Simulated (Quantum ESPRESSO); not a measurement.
# Bands by layer and vacuum level of monolayer H-MoS2, part 3 of 11

Aim: the bands that angle-resolved photoemission would see on monolayer H-MoS2, and the vacuum level.

What experiments report for this system:
- Band energy, valence band maximum at K above that at Gamma: 0.16 eV (scanning tunnelling spectroscopy; monolayer grown on HOPG; 77 K; Difference of STS thresholds assigned to K and Gamma; monolayer on graphite). “Determination of band alignment in the single-layer MoS2/WSe2 heterojunction”, 2015, pmc:4518320.
- Spin–orbit splitting, valence band splitting at K: 144 meV (ARPES, EDC fit, hv=31 eV; MBE-grown epitaxial monolayer islands on graphene/Ir(111); 20 K; From a fit to the energy distribution curve at K; supported on graphene/Ir(111)). “Narrow photoluminescence peak of epitaxial MoS2 on graphene/Ir(111)”, 2018, arxiv:1809.01886.
- Spin–orbit splitting, valence band splitting at K: 149 meV (nano-ARPES; CVD-grown monolayer transferred onto Au film, annealed in UHV; monolayer transferred onto Au film, substrate interaction renormalizes the bands; not freestanding). “Spectral functions of CVD grown MoS2 monolayers after chemical transfer onto Au surface”, 2020, arxiv:2008.02548.

Quantum ESPRESSO 7.5; DFT, PBE, plane waves, ultrasoft GBRV pseudopotentials, scalar-relativistic (the session's first sound run).

So far, gap on the k-mesh (eV): step 2 (the crystal that the slab is cut from: self-consistent run) 0.888.

The database entry behind the starting cell differs from later determinations by our own check (about 0.3 % long), so it need not match the best structure at ambient conditions.

## 4. Projected DOS and spectra

projwfc.x splits the states by atom and shell, which the spectra need, since each shell has its own cross section.

The input, projwfc.in:

```
&projwfc
  prefix = 'pes'
  outdir = './tmp'
  filpdos = 'pes'
  ngauss = 0
  degauss = 0.00735
  DeltaE = 0.05
  Emin = -18.58
  Emax = 23.42
/
```

Started as:

```
$ OMP_NUM_THREADS=1 mpirun -n 8 projwfc.x -nk 8 -in projwfc.in > projwfc.out
```

Output:

```text
[banner, memory and clock lines left out]
Program PROJWFC v.7.5 starts

          URL

     ./tmp/pes.save/

     IMPORTANT: XC functional enforced from input :
     Exchange-correlation= PBE
                           (   1   4   3   4   0   0   0)
     Any further DFT definition will be discarded
     Please, verify this is what you really want

     G-vector sticks info

     Gaussian broadening (read from input): ngauss,degauss=   0    0.007350

     Calling projwave ....

  Problem Sizes
  natomwfc =           42
  nbnd     =           38
  nkstot   =           57
  npwx     =         3132
  nkb      =          108

     Atomic states used for projection
     (read from pseudopotential files):

     state #   1: atom   1 (Mo ), wfc  1 (l=0 m= 1)
     state #   2: atom   1 (Mo ), wfc  2 (l=1 m= 1)
     state #   3: atom   1 (Mo ), wfc  2 (l=1 m= 2)
     state #   4: atom   1 (Mo ), wfc  2 (l=1 m= 3)
     state #   5: atom   1 (Mo ), wfc  3 (l=2 m= 1)
     state #   6: atom   1 (Mo ), wfc  3 (l=2 m= 2)
     state #   7: atom   1 (Mo ), wfc  3 (l=2 m= 3)
     state #   8: atom   1 (Mo ), wfc  3 (l=2 m= 4)
     state #   9: atom   1 (Mo ), wfc  3 (l=2 m= 5)
     state #  10: atom   1 (Mo ), wfc  4 (l=0 m= 1)
     state #  11: atom   1 (Mo ), wfc  5 (l=1 m= 1)
     state #  12: atom   1 (Mo ), wfc  5 (l=1 m= 2)
     state #  13: atom   1 (Mo ), wfc  5 (l=1 m= 3)
     state #  14: atom   2 (Mo ), wfc  1 (l=0 m= 1)
     state #  15: atom   2 (Mo ), wfc  2 (l=1 m= 1)
     state #  16: atom   2 (Mo ), wfc  2 (l=1 m= 2)
     state #  17: atom   2 (Mo ), wfc  2 (l=1 m= 3)
     state #  18: atom   2 (Mo ), wfc  3 (l=2 m= 1)
     state #  19: atom   2 (Mo ), wfc  3 (l=2 m= 2)
     state #  20: atom   2 (Mo ), wfc  3 (l=2 m= 3)
     state #  21: atom   2 (Mo ), wfc  3 (l=2 m= 4)
     state #  22: atom   2 (Mo ), wfc  3 (l=2 m= 5)
     state #  23: atom   2 (Mo ), wfc  4 (l=0 m= 1)
     state #  24: atom   2 (Mo ), wfc  5 (l=1 m= 1)
     state #  25: atom   2 (Mo ), wfc  5 (l=1 m= 2)
     state #  26: atom   2 (Mo ), wfc  5 (l=1 m= 3)
     state #  27: atom   3 (S  ), wfc  1 (l=0 m= 1)
     state #  28: atom   3 (S  ), wfc  2 (l=1 m= 1)
     state #  29: atom   3 (S  ), wfc  2 (l=1 m= 2)
     state #  30: atom   3 (S  ), wfc  2 (l=1 m= 3)
     state #  31: atom   4 (S  ), wfc  1 (l=0 m= 1)
     state #  32: atom   4 (S  ), wfc  2 (l=1 m= 1)
     state #  33: atom   4 (S  ), wfc  2 (l=1 m= 2)
     state #  34: atom   4 (S  ), wfc  2 (l=1 m= 3)
     state #  35: atom   5 (S  ), wfc  1 (l=0 m= 1)
     state #  36: atom   5 (S  ), wfc  2 (l=1 m= 1)
     state #  37: atom   5 (S  ), wfc  2 (l=1 m= 2)
     state #  38: atom   5 (S  ), wfc  2 (l=1 m= 3)
     state #  39: atom   6 (S  ), wfc  1 (l=0 m= 1)
     state #  40: atom   6 (S  ), wfc  2 (l=1 m= 1)
     state #  41: atom   6 (S  ), wfc  2 (l=1 m= 2)
     state #  42: atom   6 (S  ), wfc  2 (l=1 m= 3)

 k =   0.0000000000  0.0000000000  0.0000000000
==== e(   1) =   -50.56050 eV ====
     psi = 0.481*[#   1]+0.481*[#  14]+0.007*[#  10]+0.007*[#  23]+0.005*[#  28]
          +0.005*[#  32]+0.005*[#  36]+0.005*[#  40]
    |psi|^2 = 1.000
==== e(   2) =   -50.56047 eV ====
     psi = 0.482*[#   1]+0.482*[#  14]+0.007*[#  10]+0.007*[#  23]+0.004*[#  28]
          +0.004*[#  32]+0.004*[#  36]+0.004*[#  40]
    |psi|^2 = 1.000
==== e(   3) =   -24.70081 eV ====
     psi = 0.488*[#   2]+0.488*[#  15]+0.004*[#  11]+0.004*[#  24]+0.002*[#  27]
          +0.002*[#  28]+0.002*[#  31]+0.002*[#  32]+0.002*[#  35]+0.002*[#  36]
          +0.002*[#  39]+0.002*[#  40]
    |psi|^2 = 1.000
==== e(   4) =   -24.70071 eV ====
     psi = 0.487*[#   2]+0.487*[#  15]+0.005*[#  11]+0.005*[#  24]+0.002*[#  27]
          +0.002*[#  28]+0.002*[#  31]+0.002*[#  32]+0.002*[#  35]+0.002*[#  36]
          +0.002*[#  39]+0.002*[#  40]
    |psi|^2 = 1.000
==== e(   5) =   -24.48106 eV ====
     psi = 0.243*[#   3]+0.243*[#   4]+0.243*[#  16]+0.243*[#  17]+0.006*[#  12]
          +0.006*[#  13]+0.006*[#  25]+0.006*[#  26]
    |psi|^2 = 1.000
==== e(   6) =   -24.48106 eV ====
     psi = 0.243*[#   3]+0.243*[#   4]+0.243*[#  16]+0.243*[#  17]+0.006*[#  12]
          +0.006*[#  13]+0.006*[#  25]+0.006*[#  26]
    |psi|^2 = 1.000
==== e(   7) =   -24.48103 eV ====
     psi = 0.243*[#   3]+0.243*[#   4]+0.243*[#  16]+0.243*[#  17]+0.006*[#  12]
          +0.006*[#  13]+0.006*[#  25]+0.006*[#  26]
    |psi|^2 = 1.000
==== e(   8) =   -24.48103 eV ====
     psi = 0.243*[#   3]+0.243*[#   4]+0.243*[#  16]+0.243*[#  17]+0.006*[#  12]
          +0.006*[#  13]+0.006*[#  25]+0.006*[#  26]
    |psi|^2 = 1.000
==== e(   9) =    -3.97008 eV ====
     psi = 0.206*[#  10]+0.206*[#  23]+0.142*[#  27]+0.142*[#  31]+0.142*[#  35]
          +0.142*[#  39]+0.008*[#   1]+0.008*[#  14]+0.001*[#   5]+0.001*[#  18]

    |psi|^2 = 0.999
==== e(  10) =    -3.70024 eV ====
     psi = 0.193*[#  10]+0.193*[#  23]+0.142*[#  27]+0.142*[#  31]+0.142*[#  35]
          +0.142*[#  39]+0.009*[#   1]+0.009*[#  14]+0.007*[#  28]+0.007*[#  32]
          +0.007*[#  36]+0.007*[#  40]
    |psi|^2 = 0.999
==== e(  11) =    -2.75972 eV ====
     psi = 0.228*[#  11]+0.228*[#  24]+0.131*[#  27]+0.131*[#  31]+0.131*[#  35]
          +0.131*[#  39]+0.009*[#   2]+0.009*[#  15]
    |psi|^2 = 0.999
==== e(  12) =    -2.31738 eV ====
     psi = 0.197*[#  11]+0.197*[#  24]+0.146*[#  27]+0.146*[#  31]+0.146*[#  35]
          +0.146*[#  39]+0.009*[#   2]+0.009*[#  15]
    |psi|^2 = 0.999
==== e(  13) =     4.12388 eV ====
     psi = 0.162*[#  28]+0.162*[#  32]+0.162*[#  36]+0.162*[#  40]+0.119*[#   5]
          +0.119*[#  18]+0.018*[#  10]+0.018*[#  23]+0.012*[#  27]+0.012*[#  31]
          +0.012*[#  35]+0.012*[#  39]+0.010*[#   1]+0.010*[#  14]
    |psi|^2 = 0.990
==== e(  14) =     5.15689 eV ====
     psi = 0.190*[#   5]+0.190*[#  18]+0.112*[#  28]+0.112*[#  32]+0.112*[#  36]
          +0.112*[#  40]+0.024*[#  27]+0.024*[#  31]+0.024*[#  35]+0.024*[#  39]
          +0.020*[#  10]+0.020*[#  23]+0.009*[#   1]+0.009*[#  14]
    |psi|^2 = 0.984
==== e(  15) =     7.49708 eV ====
     psi = 0.237*[#  28]+0.237*[#  32]+0.237*[#  36]+0.237*[#  40]+0.013*[#  11]
          +0.013*[#  24]+0.004*[#  27]+0.004*[#  31]+0.004*[#  35]+0.004*[#  39]
          +0.003*[#   2]+0.003*[#  15]
    |psi|^2 = 0.996
==== e(  16) =     7.71326 eV ====
     psi = 0.165*[#   8]+0.165*[#   9]+0.165*[#  21]+0.165*[#  22]+0.041*[#  29]
          +0.041*[#  30]+0.041*[#  33]+0.041*[#  34]+0.041*[#  37]+0.041*[#  38]
          +0.041*[#  41]+0.041*[#  42]
    |psi|^2 = 0.990
[...]
+0.041*[#  30]+0.041*[#  33]+0.041*[#  34]+0.041*[#  37]+0.041*[#  38]
          +0.041*[#  41]+0.041*[#  42]
[...]
+0.052*[#  30]+0.052*[#  33]+0.052*[#  34]+0.052*[#  37]+0.052*[#  38]
          +0.052*[#  41]+0.052*[#  42]
[...]
+0.052*[#  30]+0.052*[#  33]+0.052*[#  34]+0.052*[#  37]+0.052*[#  38]
          +0.052*[#  41]+0.052*[#  42]
[...]
+0.004*[#  15]+0.002*[#  27]+0.002*[#  31]+0.002*[#  35]+0.002*[#  39]

[...]
+0.068*[#  40]+0.002*[#  10]+0.002*[#  23]
[...]
+0.003*[#  10]+0.003*[#  23]+0.001*[#   1]+0.001*[#  14]
[...]
+0.069*[#  41]+0.069*[#  42]
[...]
+0.069*[#  41]+0.069*[#  42]
[...]
+0.071*[#  41]+0.071*[#  42]
[...]
+0.071*[#  41]+0.071*[#  42]
[...]
+0.004*[#  26]
[...]
+0.004*[#  26]
[...]
+0.004*[#  26]
[...]
+0.004*[#  26]
[...]
+0.078*[#  39]
[...]
k =   0.0000000000  0.0000000000  0.0642851347
[...]
+0.005*[#  32]+0.005*[#  36]+0.005*[#  40]
[...]
+0.005*[#  32]+0.005*[#  36]+0.005*[#  40]
[...]
+0.006*[#  13]+0.006*[#  25]+0.006*[#  26]
[...]
+0.006*[#  13]+0.006*[#  25]+0.006*[#  26]
[...]
+0.006*[#  13]+0.006*[#  25]+0.006*[#  26]
[...]
+0.006*[#  13]+0.006*[#  25]+0.006*[#  26]
[...]
+0.002*[#  28]+0.002*[#  32]+0.002*[#  36]+0.002*[#  40]
[...]
+0.006*[#  28]+0.006*[#  32]+0.006*[#  36]+0.006*[#  40]
[...]
+0.001*[#  24]
[...]
+0.002*[#  24]
[...]
+0.004*[#  35]+0.004*[#  39]+0.003*[#   2]+0.003*[#  15]
[...]
+0.002*[#  11]+0.002*[#  24]+0.001*[#   2]+0.001*[#  15]
[...]
+0.002*[#  10]+0.002*[#  23]+0.001*[#   1]+0.001*[#  14]
[...]
+0.003*[#  22]
[...]
+0.003*[#  22]
[...]
+0.004*[#  26]
[...]
+0.004*[#  26]
[...]
k =   0.0000000000  0.0000000000 -0.1285702694
[...]
+0.005*[#  32]+0.005*[#  36]+0.005*[#  40]
[...]
+0.004*[#  28]+0.004*[#  32]+0.004*[#  36]+0.004*[#  40]
[...]
+0.004*[#  28]+0.004*[#  32]+0.004*[#  36]+0.004*[#  40]
[...]
+0.003*[#  24]
[...]
+0.003*[#  24]
[...]
+0.002*[#  23]
[...]
+0.002*[#  23]
[...]
+0.003*[#  22]
[...]
k =   0.0000000000  0.0962250449  0.0000000000
[...]
+0.009*[#   1]+0.009*[#  14]+0.001*[#   5]+0.001*[#  18]
[...]
+0.003*[#  35]+0.003*[#  39]+0.002*[#   2]+0.002*[#  15]
[...]
+0.002*[#   8]+0.002*[#   9]+0.002*[#  21]+0.002*[#  22]
[...]
+0.004*[#  27]+0.004*[#  31]+0.004*[#  35]+0.004*[#  39]
[...]
+0.005*[#  41]+0.005*[#  42]+0.004*[#  10]+0.004*[#  23]
[...]
+0.002*[#  13]+0.002*[#  23]+0.002*[#  25]+0.002*[#  26]
[...]
k =   0.0000000000  0.0962250449  0.0642851347
[...]
k =   0.0000000000  0.0962250449 -0.1285702694
[...]
k =   0.0000000000  0.1924500897  0.0000000000
[...]
+0.001*[#  39]+0.001*[#  10]+0.001*[#  23]
[...]
+0.002*[#  13]+0.002*[#  25]+0.002*[#  26]
[...]
k =   0.0000000000  0.1924500897  0.0642851347
[...]
+0.005*[#  13]+0.005*[#  25]+0.005*[#  26]
[...]
+0.005*[#  13]+0.005*[#  25]+0.005*[#  26]
[...]
+0.001*[#  24]
[...]
+0.001*[#  15]
[...]
+0.002*[#  13]+0.002*[#  25]+0.002*[#  26]
[...]
+0.041*[#  
[... cut ...]
[...]
+0.001*[#  28]+0.001*[#  32]+0.001*[#  36]+0.001*[#  40]
[...]
+0.002*[#  12]+0.002*[#  13]+0.002*[#  25]+0.002*[#  26]
[...]
+0.002*[#  12]+0.002*[#  13]+0.002*[#  25]+0.002*[#  26]
[...]
+0.002*[#  20]
[...]
+0.002*[#  20]
[...]
k =   0.2500000000  0.5292377467  0.0000000000
[...]
+0.001*[#  26]
[...]
+0.001*[#  26]
[...]
+0.003*[#  16]+0.003*[#  17]
[...]
+0.001*[#  28]+0.001*[#  32]+0.001*[#  36]+0.001*[#  40]
[...]
+0.002*[#  31]+0.002*[#  35]+0.002*[#  39]
[...]
+0.001*[#  31]+0.001*[#  35]+0.001*[#  39]
[...]
+0.002*[#  16]+0.002*[#  17]
[...]
+0.001*[#  16]+0.001*[#  17]
[...]
+0.003*[#  35]+0.003*[#  39]+0.002*[#   2]+0.002*[#  15]
[...]
+0.003*[#  16]+0.003*[#  17]
[...]
+0.002*[#  16]+0.002*[#  17]
[...]
+0.004*[#  15]
[...]
+0.022*[#  35]+0.022*[#  39]
[...]
+0.014*[#  35]+0.014*[#  39]+0.002*[#   2]+0.002*[#  15]
[...]
+0.003*[#  28]+0.003*[#  32]+0.003*[#  36]+0.003*[#  40]
[...]
+0.002*[#  28]+0.002*[#  32]+0.002*[#  36]+0.002*[#  40]
    |psi|^2 = 0.991
==== e(  27) =    12.20976 eV ====
     psi = 0.342*[#   5]+0.342*[#  18]+0.027*[#   8]+0.027*[#   9]+0.027*[#  21]
[...]
|psi|^2 = 0.983
==== e(  28) =    12.31728 eV ====
     psi = 0.341*[#   5]+0.341*[#  18]+0.028*[#   8]+0.028*[#   9]+0.028*[#  21]
[...]
|psi|^2 = 0.984
==== e(  29) =    12.96669 eV ====
     psi = 0.121*[#   6]+0.121*[#   7]+0.121*[#  19]+0.121*[#  20]+0.049*[#  29]
[...]
+0.049*[#  41]+0.049*[#  42]
    |psi|^2 = 0.879
==== e(  30) =    13.48709 eV ====
     psi = 0.165*[#   8]+0.165*[#   9]+0.165*[#  21]+0.165*[#  22]+0.054*[#  28]
[...]
+0.002*[#  38]+0.002*[#  41]+0.002*[#  42]
    |psi|^2 = 0.960
==== e(  31) =    13.69890 eV ====
     psi = 0.165*[#   8]+0.165*[#   9]+0.165*[#  21]+0.165*[#  22]+0.063*[#  28]
[...]
+0.002*[#  42]
    |psi|^2 = 0.976
==== e(  32) =    13.90627 eV ====
     psi = 0.127*[#   6]+0.127*[#   7]+0.127*[#  19]+0.127*[#  20]+0.052*[#  29]
          +0.052*[#  30]+0.052*[#  33]+0.052*[#  34]+0.052*[#  37]+0.052*[#  38]
          +0.052*[#  41]+0.052*[#  42]+0.002*[#  28]+0.002*[#  32]+0.002*[#  36]
          +0.002*[#  40]+0.001*[#  11]+0.001*[#  24]+0.001*[#  27]+0.001*[#  31]
          +0.001*[#  35]+0.001*[#  39]
    |psi|^2 = 0.939
==== e(  33) =    14.81824 eV ====
     psi = 0.139*[#   6]+0.139*[#   7]+0.139*[#  19]+0.139*[#  20]+0.072*[#  28]
          +0.072*[#  32]+0.072*[#  36]+0.072*[#  40]+0.024*[#  27]+0.024*[#  31]
          +0.024*[#  35]+0.024*[#  39]+0.003*[#  29]+0.003*[#  30]+0.003*[#  33]
          +0.003*[#  34]+0.003*[#  37]+0.003*[#  38]+0.003*[#  41]+0.003*[#  42]

    |psi|^2 = 0.964
==== e(  34) =    15.33564 eV ====
     psi = 0.133*[#   6]+0.133*[#   7]+0.133*[#  19]+0.133*[#  20]+0.085*[#  28]
          +0.085*[#  32]+0.085*[#  36]+0.085*[#  40]+0.021*[#  27]+0.021*[#  31]
          +0.021*[#  35]+0.021*[#  39]+0.004*[#  29]+0.004*[#  30]+0.004*[#  33]
          +0.004*
```

The job ended after 1.7 s (8 MPI ranks of Arm Neoverse V1, shared host).

Numbers from this step:

* zero of energy: valence-band maximum
* gap from the DOS mesh: 0.888 eV
* share of occupied states in no projected shell: 0.0074 of the occupied states in the window

Recipe: projected DOS times atomic cross section and asymmetry factor (linear light, 0° from the polarisation), occupied states only, a Lorentzian width of 0.05 eV growing by 0 eV per eV of binding energy, and a resolution of 0.45 eV. Curves are cut 10 eV under the photon energy, above any shell that the free atom's threshold puts out of reach, or at the lower edge of the window: 11.2 eV at 21.2 eV, 16.7 eV at 100 eV, 16.7 eV at 1486.7 eV and 16.7 eV at 5414.7 eV. Matrix elements of the solid and inelastic losses aren't modelled, nor non-dipole terms, which matter above 3 keV.

Share of each shell in the spectrum's area (%), by photon energy:

```
shell  21.2 eV  100 eV  1486.7 eV  5414.7 eV
Mo 5s      0.0     0.5        1.2        4.0
Mo 5p      0.2     0.1        1.1        1.8
Mo 4d     55.3     0.6       39.7       17.2
 S 3s      0.0    29.5       39.3       69.4
 S 3p     44.4    69.3       18.7        7.6
```

[end of part 3 of 11]

[Logs are printed without paths, hosts, clocks, repeated set-up lines and the standing remarks that a program may print on its own settings, such as how far it seeks lower states.]

[Hosts, paths, dates, database ids (printed as entryN), source tags and the programs' standing remarks are cut or masked in the printed files.]

[Maps of the electrostatic potential energy from the unnamed code leave out the sawtooth potential of an applied field or a dipole correction, so their vacuum need not be flat; work functions include it.]
